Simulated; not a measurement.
# The self-interstitial Be_i (9-fold void) in Be3N2 (P6_3/mmc) at charge +2, part 2 of 2

Wanted: the geometry of Be_i (9-fold void) at charge +2 in Be3N2 (P6_3/mmc), and the states that it brings. We take a cell of 120 host atoms with 1 Be put in.

Plane-wave PAW DFT, PBEsol and r2SCAN; relaxation and single points of a defect supercell at fixed charge in a uniform background.

So far: Set-up; Relaxing the atoms, PBEsol.

## (3) Levels and charges at this geometry

Level of this step: plane-wave PAW DFT, PBEsol; single point of a charged defect supercell on the structure relaxed with PBEsol.

The relaxed structure is kept and the sampling changed to a 2×2×2 shifted mesh. This run also reports how far each state near the gap is spread.

The sampling is now a 2×2×2 shifted mesh.

The input, qp2.point/input.yaml:

```yaml
crystal:
  checkpoint: "../qp2.relax.run"
  host: checkpoint
total_charge: 2
basis:
  ecutwfc: 420
  xc_grid: 2
hamiltonian:
  xc: pbesol
kpoints:
  mp_grid: { grid: [2, 2, 2], shift: [0.5, 0.5, 0.5] }
scf:
  occupations: { method: fermi_dirac, width: 0.01 }
  max_iter: 80
output:
  forces: true
  eigenvalues: true
  charged_corrections:
    epsilon: [4.54, 4.54, 5.47]
    static_epsilon: [11.71, 11.71, 32.82]
    defect_position: [0.5, 0.833333, 0.835757]
  eigenstates: { localisation: true }
  populations: true
  band_densities: [{ bands: [v1, v1] }, { bands: [c1, c1] }]
  write_density: true
  write_potential: true
  volumetric_format: npy
checkpoint:
  read: "../qp2.relax.run"
  write: "../qp2.point.run"
  compress: false
  write_wavefunctions: false
  write_every: 100000
```

Started as:

```console
> dft run input.yaml --threads 4 --pin off --max-ram 7536MiB --backend cpu --events-out ev --progress --plain --runs-dir out
```

Numbers of over 12 decimals in the logs are rounded to 6 here.

The log of the run:

```text
[...]
crystal.checkpoint: the structure is that of <dir>, a `relax` run, at its step 6: its result, under pbesol at a charge of 2 e; 121 atoms read, 0 with a starting moment; crystal.structure_sha256 for this input is
[...]
Crystal: 121 atoms, lattice volume = 812.349 Å³
Basis set: ecut = 420 eV, 15933 PW (Γ), exchange–correlation on 144×144×144 points (8 copies of the dense FFT grid, shifted against one another)
Bands: 313, of which v1, the nominal top of the filled ones, is band 192 counted from 1 (191 counted from 0)
Symmetry: 1 space group operations
[...]
k-points: 4 of 8 (time reversal used)
[...]
SCF iter   6: F=-24914.896623 eV  HF=-24914.896623 eV  |F-HF|=5.64e-10  |Δ(HF+E_count)|=   2.11e-9  Δρ=2.98e-7  dr2=8.34e-10  ethr=2.26e-12  ⟨swp⟩=16.5  Hψ=8414  notcnv=0
SCF 1 converged in 6 iterations: F = -24914.896623 eV  dr2 = 8.34e-10
[...]
SCF converged after 6 iterations
Free energy (F): -24914.896623 eV
[...]
Internal energy: -24914.896623 eV  (E = F + TS)
E sigma→0 (E₀):  -24914.896623 eV
Fermi energy:    9.703904 eV
[...]
--- Forces (eV/Å), atoms counted from 1 ---
  atom   1  Be     0.00049431    -0.00477561    -0.00166989
  atom   2  Be     0.00064514    -0.00474121    -0.00385369
  [... 36 atoms left out ...]
  atom  39  Be     0.00711081     0.00766064    -0.00188589
  [... 8 atoms left out ...]
  atom  48  Be     0.00030319    -0.01209650     0.00082384
  [... 11 atoms left out ...]
  atom  60  N     -0.00071443     0.00155509    -0.00315763
  [... 7 atoms left out ...]
  atom  68  Be    -0.00032570    -0.00137991     0.00356273
  [... 7 atoms left out ...]
  atom  76  Be    -0.00626151     0.00344485     0.00004281
  [... 12 atoms left out ...]
  atom  89  N      0.00117862    -0.00114225    -0.00672399
  [... 7 atoms left out ...]
  atom  97  Be    -0.00602835     0.00778186     0.00107158
  [... 9 atoms left out ...]
  atom 107  Be     0.00811367     0.00501207    -0.00018495
  [... 10 atoms left out ...]
  atom 118  N      0.00059465     0.00184444    -0.00545690
  [... 2 atoms left out ...]
  atom 121  Be    -0.00302659     0.00674964     0.00109137
  max |Σ_I F_I| component: 5.73e-5 eV/Å
[...]
F Makov-Payne    = n/a  (the rows are of the electrons' constant alone; dft place-levels tells what screens the charge)
[...]
--- Band table (eV) ---
[...]
[... further k-points left out ...]
--- Löwdin populations: 121 sites ---
  site symbol       q [e]
     0     Be      0.5169
     1     Be      0.5188
  [... 36 atoms left out ...]
    38     Be      0.5235
  [... 8 atoms left out ...]
    47     Be      0.5113
  [... 11 atoms left out ...]
    59      N      6.8168
  [... 7 atoms left out ...]
    67     Be      0.5235
  [... 7 atoms left out ...]
    75     Be      0.5113
  [... 12 atoms left out ...]
    88      N      6.8167
  [... 7 atoms left out ...]
    96     Be      0.5235
  [... 9 atoms left out ...]
   106     Be      0.5113
  [... 10 atoms left out ...]
   117      N      6.8169
  [... 2 atoms left out ...]
   120     Be      0.5316
  spilling = 0.049201 (of n_electrons = 384.000000)
--- Band densities, each state counted as filled ---
  window                                       electrons  max residual (eV)  cut levels
  bands: [v1, v1]                               2.000000             1.3e-9           0
  bands: [c1, c1]                               2.000000             1.4e-5           0
```

Elapsed: 2.1 min, on 4 threads of Arm Neoverse V1, shared host; peak memory 4.7 GiB.

Under PBEsol at a 2×2×2 shifted mesh the largest force component on this structure is 0.01 eV/Å.

States next to the filling edge at the first k-point, on the run's own zero (eigenstates.tsv). The participation number counts the atoms that a state is spread over, of 121; bands count from 0.

```
spin  band  energy (eV)  occupation  participation  largest share on  share
both   186        7.294        2.00           58.0               N24   0.03
both   187        7.376        2.00           52.2               N28   0.04
both   188        7.460        2.00           49.9               N56   0.05
both   189        7.498        2.00           54.9               N86   0.05
both   190        7.505        2.00           52.4               N27   0.04
both   191        7.786        2.00           52.3               N25   0.04
both   192       11.759        0.00           17.7             Be121   0.21
both   193       12.366        0.00          101.1             Be100   0.02
both   194       12.426        0.00           87.8             Be100   0.02
both   195       12.650        0.00           72.0             Be121   0.04
both   196       12.966        0.00           83.8              Be47   0.03
```

Under PBEsol at the first k-point of a 2×2×2 shifted mesh, the highest filled state is spread over 52 of 121 atoms, and the lowest empty one, 3.97 eV above it, is spread over 18 of 121 atoms.

Löwdin populations of the atoms near the centre, and their excess over far atoms of the same element, which can also hold differences between inequivalent host sites (the log counts sites from 0):

```
 atom  distance from the centre (Å)  electrons  excess
Be121                          0.40      0.532   0.014
  N89                          1.76      6.817  -0.001
  N60                          1.77      6.817  -0.001
 N118                          1.77      6.817  -0.001
 Be68                          1.94      0.524   0.006
 Be39                          1.94      0.523   0.006
 Be97                          1.94      0.524   0.006
 Be76                          2.16      0.511  -0.006
```

Smooth density of the highest filled band in the ac plane at fractional y = 0.833, through the centre, with atoms of Be and N within 0.45 Å of it.

Values in units of 1e-2 Å⁻³, 13 rows by 16 columns, each cell a mean:
```
0.0 0.2 0.5 0.3 0.1 0.0 0.0 0.0 0.0 0.2 0.3 0.4 0.1 0.0 0.0 0.0
0.0 0.0 0.0 0.0 0.0 0.0 0.0 0.0 0.0 0.0 0.0 0.0 0.0 0.0 0.0 0.0
0.0 0.0 0.0 0.0 0.2 0.2 0.2 0.0 0.0 0.0 0.0 0.1 0.4 0.5 0.4 0.0
0.0 0.0 0.0 0.0 0.2 0.4 0.3 0.0 0.0 0.0 0.0 0.1 0.7 1.0 0.8 0.1
0.0 0.0 0.0 0.0 0.0 0.0 0.0 0.0 0.0 0.0 0.0 0.0 0.0 0.0 0.1 0.0
0.0 0.1 0.2 0.1 0.1 0.0 0.0 0.0 0.0 0.2 0.3 0.4 0.1 0.0 0.0 0.0
0.0 0.2 0.8 0.8 0.2 0.0 0.0 0.0 0.0 0.3 0.8 0.9 0.2 0.0 0.0 0.0
0.0 0.0 0.0 0.1 0.0 0.0 0.0 0.0 0.0 0.0 0.0 0.0 0.0 0.0 0.0 0.0
0.2 0.3 0.0 0.0 0.0 0.0 0.1 0.3 0.3 0.3 0.0 0.0 0.0 0.0 0.1 0.3
3.5 1.7 0.3 0.2 0.1 0.0 0.5 3.4 3.4 1.6 0.3 0.2 0.1 0.0 0.4 3.4
0.6 0.6 0.1 0.1 0.0 0.0 0.2 0.5 0.4 0.4 0.1 0.1 0.0 0.0 0.2 0.7
0.0 0.0 0.0 0.0 0.0 0.0 0.0 0.0 0.0 0.0 0.0 0.0 0.0 0.0 0.0 0.0
0.0 0.3 0.8 0.8 0.2 0.0 0.0 0.0 0.0 0.4 1.1 1.0 0.2 0.0 0.0 0.0
```
Columns run along a (9.8 Å), rows up along c (9.7 Å). Atoms in or near the plane, at fractional coordinates: Be at (0.00, 0.08), Be at (0.33, 0.57), Be at (0.33, 0.93), Be at (0.00, 0.42), Be at (0.17, 0.25), Be at (0.17, 0.75), N at (0.17, 0.00), N at (0.17, 0.50), N at (0.00, 0.25), N at (0.34, 0.75), Be at (0.50, 0.08), Be at (0.85, 0.58), Be at (0.83, 0.92), Be at (0.50, 0.43) and more.

Smooth density of the lowest empty band in the ac plane at fractional y = 0.833, through the centre, with atoms of Be and N within 0.45 Å of it.

Values in Å⁻³, 13 rows by 16 columns, each cell a mean:
```
0.00 0.00 0.02 0.02 0.00 0.00 0.02 0.06 0.07 0.02 0.03 0.01 0.00 0.00 0.00 0.00
0.00 0.00 0.00 0.01 0.01 0.01 0.05 0.17 0.21 0.07 0.01 0.00 0.00 0.00 0.00 0.00
0.00 0.00 0.01 0.01 0.02 0.02 0.01 0.05 0.06 0.02 0.00 0.00 0.00 0.00 0.00 0.00
0.00 0.00 0.01 0.01 0.01 0.02 0.01 0.04 0.05 0.01 0.00 0.00 0.00 0.00 0.00 0.00
0.00 0.00 0.01 0.01 0.02 0.01 0.00 0.02 0.02 0.01 0.00 0.00 0.00 0.00 0.00 0.00
0.00 0.00 0.01 0.01 0.00 0.00 0.00 0.01 0.01 0.00 0.00 0.00 0.00 0.00 0.00 0.00
0.00 0.00 0.02 0.02 0.00 0.00 0.00 0.00 0.00 0.00 0.01 0.00 0.00 0.00 0.00 0.00
0.00 0.00 0.00 0.00 0.00 0.00 0.00 0.00 0.00 0.00 0.00 0.00 0.00 0.00 0.00 0.00
0.00 0.00 0.01 0.01 0.00 0.00 0.00 0.00 0.00 0.00 0.00 0.00 0.00 0.00 0.00 0.00
0.00 0.00 0.00 0.00 0.00 0.00 0.00 0.00 0.00 0.00 0.00 0.00 0.00 0.00 0.00 0.00
0.00 0.00 0.01 0.01 0.00 0.00 0.00 0.00 0.00 0.00 0.00 0.01 0.01 0.00 0.00 0.00
0.00 0.00 0.00 0.00 0.00 0.00 0.00 0.00 0.00 0.00 0.00 0.01 0.02 0.01 0.01 0.00
0.00 0.00 0.01 0.02 0.00 0.00 0.00 0.00 0.00 0.01 0.03 0.01 0.01 0.01 0.00 0.00
```
Columns run along a (9.8 Å), rows up along c (9.7 Å). Atoms in or near the plane, at fractional coordinates: Be at (0.00, 0.08), Be at (0.33, 0.57), Be at (0.33, 0.93), Be at (0.00, 0.42), Be at (0.17, 0.25), Be at (0.17, 0.75), N at (0.17, 0.00), N at (0.17, 0.50), N at (0.00, 0.25), N at (0.34, 0.75), Be at (0.50, 0.08), Be at (0.85, 0.58), Be at (0.83, 0.92), Be at (0.50, 0.43) and more.

Electrostatic potential energy in the ac plane at fractional y = 0.833, through the centre, with atoms of Be and N within 0.45 Å of it. With pseudopotentials it is smooth inside the atoms' cores, unlike the true potential.

Ten even steps from '0' (-47 eV) to '9' (12 eV), each cell a mean:
```
9995115743589999951268645899
9999778730379999998897303799
9999999854588888999998534799
9999889988887546899999878999
9997447873476204788899745899
9985115730057425885567300699
9996336851268778862147402799
9998778987789999974258867999
9999999876789999987788866799
9999999731479999998888522589
9997447731479999962268622589
8884004876788888840048866888
4685116999987436863379999985
1378779999986204798899999973
3589999999997436899999999974
7899889999999878999999999998
3687557999998436886689999985
0275125899996002752269999961
1486336999997314862269999972
6898778999999878986789999997
5799999999998657899999999986
1489999999996214899999999962
2587447999997325863379999963
6884004887888778830048888987
```
Columns run along a (9.8 Å; values clipped at the 3rd and 97th percentile), rows up along c (9.7 Å). Atoms in or near the plane, at fractional coordinates: Be at (0.00, 0.08), Be at (0.33, 0.57), Be at (0.33, 0.93), Be at (0.00, 0.42), Be at (0.17, 0.25), Be at (0.17, 0.75), N at (0.17, 0.00), N at (0.17, 0.50), N at (0.00, 0.25), N at (0.34, 0.75), Be at (0.50, 0.08), Be at (0.85, 0.58), Be at (0.83, 0.92), Be at (0.50, 0.43) and more.

## (4) Levels and charges at this geometry, r2SCAN

r2SCAN on the same structure is run to see how far the result rests on the functional, though not on the errors that semilocal functionals share; the sampling changes too, to one point at (¼, ¼, ¼), so differences hold both changes. This run also reports how far each state near the gap is spread.

The sampling is now one point at (¼, ¼, ¼).

qp2.r2scan/input.yaml, as its differences from qp2.point/input.yaml of step 3:

```diff
@@ -5,8 +5,8 @@
 basis:
-  ecutwfc: 420
+  ecutwfc: 500
   xc_grid: 2
 hamiltonian:
-  xc: pbesol
+  xc: r2scan
 kpoints:
-  mp_grid: { grid: [2, 2, 2], shift: [0.5, 0.5, 0.5] }
+  mp_grid: { grid: [1, 1, 1], shift: [0.25, 0.25, 0.25] }
 scf:
@@ -28,4 +28,3 @@
 checkpoint:
-  read: "../qp2.relax.run"
-  write: "../qp2.point.run"
+  write: "../qp2.r2scan.run"
   compress: false
```

The log of the run:

```text
[...]
Crystal: 121 atoms, lattice volume = 812.349 Å³
Basis set: ecut = 500 eV, 20549 PW (Γ), exchange–correlation on 144×144×144 points (8 copies of the dense FFT grid, shifted against one another)
Bands: 313, of which v1, the nominal top of the filled ones, is band 192 counted from 1 (191 counted from 0)
Symmetry: 1 space group operations
[...]
k-points: 1
[...]
SCF iter   1: F=—  HF=-25437.713300 eV  |F-HF|=—  |Δ(HF+E_count)|=         —  Δρ=1.38e-2  dr2=1.72e0  dr2_τ=1.06e1  ethr=1.77e-3  ⟨swp⟩=7.0  Hψ=1774  notcnv=0  defer=93
[...]
SCF iter   8: F=-25444.959847 eV  HF=-25444.959847 eV  |F-HF|=4.37e-9  |Δ(HF+E_count)|=   7.72e-8  Δρ=3.26e-6  dr2=6.77e-8  dr2_τ=1.00e-8  ethr=2.60e-11  ⟨swp⟩=25.0  Hψ=3112  notcnv=0
SCF 1 converged in 8 iterations: F = -25444.959847 eV  dr2 = 6.77e-8
[...]
SCF converged after 8 iterations
Free energy (F): -25444.959847 eV
[...]
atom 121  Be    -0.00308891    -0.00110430    -0.23553032
  max |Σ_I F_I| component: 5.11e-2 eV/Å
[...]
--- Band table (eV) ---
[...]
--- Löwdin populations: 121 sites ---
  site symbol       q [e]
     0     Be      0.5006
     1     Be      0.5026
[...]
38     Be      0.5079
[...]
47     Be      0.4956
[...]
59      N      6.8674
[...]
67     Be      0.5082
[...]
75     Be      0.4955
[...]
88      N      6.8671
  [... 7 atoms left out ...]
    96     Be      0.5080
  [... 9 atoms left out ...]
   106     Be      0.4955
  [... 10 atoms left out ...]
   117      N      6.8674
  [... 2 atoms left out ...]
   120     Be      0.5123
  spilling = 0.045796 (of n_electrons = 384.000000)
--- Band densities, each state counted as filled ---
  window                                       electrons  max residual (eV)  cut levels
  bands: [v1, v1]                               2.000000             1.2e-9           0
  bands: [c1, c1]                               2.000000             7.8e-5           0
[key lines of the parts left out:]
Fermi energy:    10.001050 eV
```

Elapsed: 46 s, on 4 threads; peak memory 2.1 GiB; 3 min of CPU time.

Under r2SCAN at one point at (¼, ¼, ¼) the largest force component on this structure is 0.24 eV/Å, so it isn't at rest in these settings.

Under r2SCAN at one point at (¼, ¼, ¼), the highest filled state is spread over 53 of 121 atoms, and the lowest empty one, 4.71 eV above it, is spread over 17 of 121 atoms.

Smooth density of the highest filled band in the ac plane at fractional y = 0.833, through the centre, with atoms of Be and N within 0.45 Å of it.

Ten steps, logarithmic in the rise over the least value, from '0' (0.000 Å⁻³) to '9' (0.064 Å⁻³), each cell a mean:
```
0146655420000001455664200000
0023212210000000121232100000
0000000000000000000000000000
0000000010000000000001100100
0000001232221000000023434320
0001101355542000011135777630
0000001243442000011135656530
0000000010111000001023313310
0000000000000000000000000100
0012100000000000121111000000
0134423210000001355453100000
0136765310000001467764100000
0024455310000001344453100000
0001022200000000110121000000
0000000000001000000000000010
1232000000023213320000000233
4664212100146757641111001467
9986333200258999863232001589
7875323100147868752221001478
3553101000024324431110000244
0221000000001001100000000010
0000001000000000110011000000
0123344210000002354443100000
0146776410000002577774200000
```
Columns run along a (9.8 Å), rows up along c (9.7 Å). Atoms in or near the plane, at fractional coordinates: Be at (0.00, 0.08), Be at (0.33, 0.57), Be at (0.33, 0.93), Be at (0.00, 0.42), Be at (0.17, 0.25), Be at (0.17, 0.75), N at (0.17, 0.00), N at (0.17, 0.50), N at (0.00, 0.25), N at (0.34, 0.75), Be at (0.50, 0.08), Be at (0.85, 0.58), Be at (0.83, 0.92), Be at (0.50, 0.43) and more.

From the caveats of place-levels on the PBEsol run of this state at a 2×2×2 shifted mesh, each cut to its opening words:

- charge +2: it parts from the run at its places by a charge that spreads by about 3.2 Å along one vector (1.7 Å or more is wide), by its potential at epsilon [4.54, 4.54, [...]
- charge +2: the far atoms show a dipole or second moment of the defect's charge, for which the correction takes or leaves out 1.346 eV: further moments aren't read, and [...]
- charge +2: its displacements don't fall off away from the defect: farther atoms stand 0.024 Å off the host's places

## (5) Outcome

```
charge                                                                     : +2
total moment                                                               : none, the run has no spin polarisation
energy gained in the first finished relaxation of this state as set up     : 5.62 eV, from the start as set up
largest displacement from the places given at the start (PBEsol)           : 0.42 Å
neighbours of Be121 (PBEsol)                                               : N 1.62, N 1.62, N 1.62, Be 1.97, Be 1.97, Be 1.97 Å
highest filled state at the first k-point (PBEsol, 2×2×2 shifted mesh)     : spread over 52 of 121 atoms
lowest empty state at the first k-point (PBEsol, 2×2×2 shifted mesh)       : 3.97 eV above it, spread over 18 of 121 atoms
highest filled state at the first k-point (r2SCAN, one point at (¼, ¼, ¼)) : spread over 53 of 121 atoms
lowest empty state at the first k-point (r2SCAN, one point at (¼, ¼, ¼))   : 4.71 eV above it, spread over 17 of 121 atoms
```

At charge +2 the cell relaxes by 5.62 eV from its start (a figure that depends in part on that start) in its first finished relaxation; after the last one (PBEsol) atoms stand up to 0.42 Å from the places given at the start; at the first k-point (PBEsol, 2×2×2 shifted mesh) the highest filled state is spread over 52 of 121 atoms and the lowest empty one lies 3.97 eV above it. place-levels (PBEsol) holds charge +2 at 0 μB, and puts (+2/+1) at 2.92 eV above the valence top, with a gap of 3.25 eV. The energy fell by 5.622 eV from the randomly displaced start; against the sites as typed, Be48 ends farthest off, by 0.42 Å, once the mean shift is taken out. Against a neutral run at the same places, place-levels reads the difference in charge as wide (3.22 Å where it is widest against the cell, wide from 1.68 Å); the carrier so read can be that of either run. Keep in mind (PBEsol results): PBEsol makes the gap too small and tends to spread out bound carriers.

[Logs are printed without paths, hosts, clocks, repeated set-up lines and the standing remarks that a program may print on its own settings, such as how far it seeks lower states.]

[Hosts, paths, dates, database ids (printed as entryN), source tags and the programs' standing remarks are cut or masked in the printed files.]

[A defect's name tells the site on which it was built; relaxed atoms can leave that site.]

[For some hosts the program warned that the k-mesh of the response run may be too coarse for force constants and the static dielectric constant; such warnings are not shown here.]
